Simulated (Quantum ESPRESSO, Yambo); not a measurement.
# Quasiparticle gap of MgSe (Fm-3m) in Yambo, part 2 of 3

How does a plane-wave GW calculation on MgSe (Fm-3m) run from the first input to the gap?

Quantum ESPRESSO 7.5 and Yambo 5.3.0; PBE and many-body steps on it, plane waves. Known limits of the many-body steps: not at the basis limit; exchange with frozen shells missing; coarse k mesh.

So far. Step 2 (Ground state): The gap is indirect, with the least direct gap 0.79 eV higher. Step 3 (Bands along the symmetry lines): The gap is 1.673 eV, as in the run before at this level.

The database entry behind the starting cell differs from later determinations by our own check (0.1 to 0.3 % short, probably kX units), so it need not match the best structure at ambient conditions.

### Step 4. Empty states on the mesh, 4×4×4 mesh, 238 bands

Level of this step: DFT, PBE with spin-orbit coupling, plane waves, norm-conserving pseudopotentials (Quantum ESPRESSO).

The sums over transitions need many empty states on a uniform mesh; this step solves for them.

Input file pw.in:

```
&control
  calculation = 'nscf'
  prefix = 'x'
  outdir = 'o'
  pseudo_dir = 'pseudo'
/
&system
  ibrav = 0
  nat = 2
  ntyp = 2
  ecutwfc = 78.0
  nbnd = 238
  force_symmorphic = .true.
  noncolin = .true.
  lspinorb = .true.
/
&electrons
  conv_thr = 1e-9
  electron_maxstep = 80
  diago_full_acc = .true.
  diago_thr_init = 5e-6
/
ATOMIC_SPECIES
  Mg 24.305 Mg.upf
  Se 78.971 Se.upf
CELL_PARAMETERS angstrom
  -0.0000000000 2.7255000000 2.7255000000
  2.7255000000 -0.0000000000 2.7255000000
  2.7255000000 2.7255000000 -0.0000000000
ATOMIC_POSITIONS crystal
  Mg 0.0000000000 0.0000000000 0.0000000000
  Se 0.5000000000 0.5000000000 0.5000000000
K_POINTS automatic
  4 4 4 0 0 0
```

On the command line:

```console
$ OMP_NUM_THREADS=1 mpirun -n 4 pw.x -nk 4 -in pw.in > pw.out
```

The log of the run:

```text
[banner, memory and clock lines left out]
Program PWSCF v.7.5 starts

     Atomic positions and unit cell read from directory:
     o/x.save/

     Message from routine setup:
     using ibrav=0 with symmetry is DISCOURAGED, use correct ibrav instead

     G-vector sticks info

     bravais-lattice index     =            0
     lattice parameter (alat)  =       7.2838  a.u.
     unit-cell volume          =     273.2531 (a.u.)^3
     number of atoms/cell      =            2
     number of atomic types    =            2
     number of electrons       =        26.00
     number of Kohn-Sham states=          238
     kinetic-energy cutoff     =      78.0000  Ry
     charge density cutoff     =     312.0000  Ry
     Exchange-correlation= PBE
                           (   1   4   3   4   0   0   0)
     Non magnetic calculation with spin-orbit

     celldm(1)=   7.283834  celldm(2)=   0.000000  celldm(3)=   0.000000
     celldm(4)=   0.000000  celldm(5)=   0.000000  celldm(6)=   0.000000

     crystal axes: (cart. coord. in units of alat)
               a(1) = (  -0.000000   0.707107   0.707107 )
               a(2) = (   0.707107  -0.000000   0.707107 )
               a(3) = (   0.707107   0.707107  -0.000000 )

     reciprocal axes: (cart. coord. in units 2 pi/alat)
               b(1) = ( -0.707107  0.707107  0.707107 )
               b(2) = (  0.707107 -0.707107  0.707107 )
               b(3) = (  0.707107  0.707107 -0.707107 )
     Pseudo is Norm-conserving, Zval = 10.0
     Generated using ONCVPSP code by D. R. Hamann
     Using radial grid of 1510 points,  6 beta functions with:
     Pseudo is Norm-conserving + core correction, Zval = 16.0
     Generated using ONCVPSP code by D. R. Hamann
     Using radial grid of 1214 points, 10 beta functions with:
     Mg               10.00    24.30500     Mg( 1.00)
     Se               16.00    78.97100     Se( 1.00)

     48 Sym. Ops., with inversion, found

   Cartesian axes

     site n.     atom                  positions (alat units)
         1        Mg     tau(   1) = (   0.0000000   0.0000000   0.0000000  )
         2        Se     tau(   2) = (   0.7071068   0.7071068   0.7071068  )

     number of k points=     8
                       cart. coord. in units 2pi/alat
        k(    1) = (   0.0000000   0.0000000   0.0000000), wk =   0.0156250
        k(    2) = (   0.1767767   0.1767767  -0.1767767), wk =   0.1250000
        k(    3) = (  -0.3535534  -0.3535534   0.3535534), wk =   0.0625000
[...]
k(    7) = (  -0.7071068   0.0000000   0.0000000), wk =   0.0468750
        k(    8) = (  -0.7071068   0.3535534   0.0000000), wk =   0.0937500

     Dense  grid:    25509 G-vectors     FFT dimensions: (  45,  45,  45)

     The potential is recalculated from file :
     o/x.save/charge-density

     Starting wfcs are   28 randomized atomic wfcs +  210 random wfcs

     Band Structure Calculation

     End of band structure calculation

          k = 0.0000 0.0000 0.0000 (  3143 PWs)   bands (ev):

   -67.3209 -67.3209 -38.7094 -38.7094 -38.7094 -38.7094 -37.8173 -37.8173
   -37.8173 -37.8173 -37.8125 -37.8125 -34.2649 -34.2649 -33.9762 -33.9762
   -33.9762 -33.9762  -4.8632  -4.8632   7.7943   7.7943   8.2179   8.2179
[...]
[... 18 further rows ...]
[...]
101.3879 101.3879 104.2221 104.2221 104.3736 104.3736

          k = 0.1768 0.1768-0.1768 (  3176 PWs)   bands (ev):

[...]
[... 18 further rows ...]
[...]
108.2863 108.2863 109.0277 109.0277 109.8992 109.8992

          k =-0.3536-0.3536 0.3536 (  3178 PWs)   bands (ev):

[...]
41.0658  41.0658  41.4070  41.4070  43.5334  43.5334  43.8345  43.8345
     [... 18 further rows ...]
   104.0472 104.0472 104.9902 104.9902 104.9941 104.9941 107.9255 107.9255
   108.2988 108.2988 108.6050 108.6050 108.6052 108.6052

          k = 0.3536 0.0000 0.0000 (  3178 PWs)   bands (ev):

     [... further k-points ...]

     highest occupied, lowest unoccupied level (ev):     8.2179    9.8905

     XML data file, pseudopotentials, collected wavefunctions
```

It took 32 s on 4 MPI ranks of Arm Neoverse V2, shared host; peak memory 0.74 GiB.

This step gave:

```yaml
gap: 1.673 eV
k_of_the_valence_top: 0, 0, 0
k_of_the_conduction_bottom: 0, -0.5, -0.5
least_direct_gap: 2.460 eV
k_points_computed: 8
lowest_point_of_the_top_converged_band_above_the_valence_top: 96.1557 eV
```

On this mesh the gap is 1.673 eV.

### Step 5. Conversion and set-up

This step: Yambo 5.3.0; conversion and set-up on PBE with spin-orbit coupling, plane waves, norm-conserving pseudopotentials.

The states are converted to the many-body program's format and the q mesh is built.

On the command line:

```console
$ (cd o/x.save; p2y > p2y.log; mv SAVE ../..); yambo > setup.log
```

The log of the run:

```text
 Yambo, version 5.3.0

 [02] CORE Variables Setup
 =========================

  [02.01] Unit cells
  ==================

  Cell kind             :  FCC
  Atoms in the cell     :  Mg  Se
  number of Mg atoms    :  1
  number of Se atoms    :  1

  List of atomic masses
  Mass of Mg    :  24.30500
  Mass of Se    :  78.97100

  List of atomic coordinates    : [cc]
  Mg1       :  0.000000  0.000000  0.000000  order 1
  Se1       :  5.150449  5.150449  5.150449  order 2

  Alat factors          :  5.150449  5.150449  5.150449 [a.u.]
  Direct lattice volume :  273.2531 [a.u.]
  Direct lattice vectors:  A[ 1 ]  A[ 2 ]  A[ 3 ]
   A[ 1 ]: -0.000000  1.000000  1.000000  [iru]
  -0.000000  5.150449  5.150449  [cc]
   A[ 2 ]:  1.000000 -0.000000  1.000000  [iru]
   5.150449 -0.000000  5.150449  [cc]
   A[ 3 ]:  1.000000  1.000000 -0.000000  [iru]
   5.150449  5.150449 -0.000000  [cc]

  Recip. lattice volume :  0.907767 [a.u.]
  Recip. lattice vectors:  B[ 1 ]  B[ 2 ]  B[ 3 ]
   B[ 1 ]: -0.500000  0.500000  0.500000  [iku]
  -0.609965  0.609965  0.609965  [cc]
   B[ 2 ]:  0.500000 -0.500000  0.500000  [iku]
   0.609965 -0.609965  0.609965  [cc]
   B[ 3 ]:  0.500000  0.500000 -0.500000  [iku]
   0.609965  0.609965 -0.609965  [cc]

  [02.02] Symmetries
  ==================

  Inversion symmetry    : yes
  Spatial inversion     : yes
  Inversion index       :  25
  K-space Time-reversal : no
  Magnetic symmetries   : no
  Group table correct   : yes
  Symmetries units      :  [cc]

   [S  1]:   1.0000     -0.22680E-16 -0.22680E-16 -0.22680E-16   1.0000      0.22680E-16  0.22680E-16  0.22680E-16   1.0000
   [S  2]:  -1.0000      0.22680E-16 -0.22680E-16  0.22680E-16  -1.0000      0.22680E-16 -0.22680E-16 -0.22680E-16   1.0000
   [S  3]:  -1.0000     -0.22680E-16  0.22680E-16  0.22680E-16   1.0000     -0.22680E-16 -0.22680E-16  0.22680E-16  -1.0000
[...]
[... 36 further rows ...]
   [S 47]: -0.22680E-16   1.0000      0.22680E-16  0.22680E-16 -0.22680E-16  -1.0000       1.0000      0.22680E-16 -0.22680E-16
   [S 48]: -0.22680E-16  -1.0000     -0.22680E-16  0.22680E-16  0.22680E-16   1.0000       1.0000     -0.22680E-16  0.22680E-16

  [02.03] Reciprocal space
  ========================

  nG shells         :  282
  nG charge         :  25509
  nG WFs            :   3821
  nC WFs            :   3218
  G-vecs. in first 28 shells:  [ Number ]
     1    9   15   27   51   59   65   89  113
    137   169   181   229   259   283   307   331   339
    387   411   459   531   537   561   609   645   701
    725
  ...
  Shell energy in first 28 shells:  [ mHa ]
    0.00000      558.086      744.114      1488.23      2046.31      2232.34      2976.46      3534.54      3720.57
    4464.69      5022.77      5952.91      6511.00      6697.03      7441.14      7999.23      8185.26      8929.37
[...]
K/Q-points units:
  rlu = crystal or reduced units; cc = cartesian coordinates; iku = interal k-units

  K [1]          [rlu]:  0.000000  0.000000  0.000000
         WF components:  3143
  K [2]          [rlu]: -0.79674E-17 -0.79674E-17  0.25000
         WF components:   3176
  K [3]          [rlu]:  0.15935E-16  0.15935E-16 -0.50000
         WF components:   3178
  K [4]          [rlu]:  0.22051E-17  0.25000      0.25000
         WF components:   3178
  K [5]          [rlu]:  0.23902E-16  0.25000     -0.50000
         WF components:   3176
  [... 2 further k-points ...]
  K [8]          [rlu]:  0.250000 -0.500000 -0.250000
         WF components:   3188

  [02.05] Energies & Occupations
  ==============================

  [X] === General ===
  [X] Electronic Temperature                        :  0.000000  0.000000 [eV K]
  [X] Bosonic    Temperature                        :  0.000000  0.000000 [eV K]
  [X] Finite Temperature mode                       : no
  [X] El. density                                   :  0.64210E+24 [cm-3]
  [X] Fermi Level                                   :  8.217943 [eV]

  [X] === Gaps and Widths ===
  [X] Conduction Band Min                           :  1.672593 [eV]
  [X] Valence Band Max                              :  0.000000 [eV]
  [X] Filled Bands                                  :  26
  [X] Empty Bands                                   :   27  238
  [X] Direct Gap                                    :  2.459782 [eV]
  [X] Direct Gap localized at k                     :  1
  [X] Indirect Gap                                  :  1.672593 [eV]
  [X] Indirect Gap between kpts                     :   1   7
  [X] Last valence band width                       :  2.676317 [eV]
  [X] 1st conduction band width                     :  3.008000 [eV]

  E @ K [1]:  [eV]
  -75.53882 -75.53882 -46.92731 -46.92731 -46.92731 -46.92731 -46.03523 -46.03523
  -46.03523 -46.03523 -46.03043 -46.03043 -42.48283 -42.48283 -42.19419 -42.19419
   -42.194      -42.194      -13.081      -13.081     -0.42360     -0.42360     -0.12785E-09 -0.70743E-10
[...]
occ @ K [1]
[...]
E @ K [2]:  [eV]
[...]
occ @ K [2]
[...]
E @ K [3]:  [eV]
[...]
occ @ K [3]
[...]
E @ K [4]:  [eV]
[...]
occ @ K [4]
[...]
E @ K [5]:  [eV]
[...]
occ @ K [5]
[...]
[... 2 further k-points ...]
  E @ K [8]:  [eV]
[...]
occ @ K [8]
[...]
0.000000  0.000000  0.000000  0.000000  0.000000  0.000000  0.000000  0.000000
   0.000000  0.000000  0.000000  0.000000  0.000000  0.000000  0.000000  0.000000

 [03] Transferred momenta grid and indexing
 ==========================================

 IBZ Q-points                                      :   8
 BZ  Q-points                                      :   64

 K/Q-points units:
 rlu = crystal or reduced units; cc = cartesian coordinates; iku = interal k-units

 Q [1]          [rlu]:  0.000000  0.000000  0.000000
 Q [2]          [rlu]: -0.29636E-17 -0.29636E-17  0.25000
 Q [3]          [rlu]:  0.59272E-17  0.59272E-17 -0.50000
[...]
Q [7]          [rlu]: -0.44101E-17 -0.50000     -0.50000
 Q [8]          [rlu]:  0.250000 -0.500000 -0.250000

  [03.01] X indexes
  =================

   [03.01.01] Sigma indexes
   ========================

 [06] Game Over & Game summary
```

Hardware: 1 MPI rank.

(Continued in part 3 of 3.)

[Paths, hosts, dates, memory and timing lines, banners, echoed tables and standing remarks are left out of the program output.]

[Logs are printed without paths, hosts, clocks, repeated set-up lines and the standing remarks that a program may print on its own settings, such as how far it seeks lower states.]

[Runs of the session that timed out or met a known fault of the program may be left out.]

[Hosts, paths, dates, database ids (printed as entryN), source tags and the programs' standing remarks are cut or masked in the printed files.]
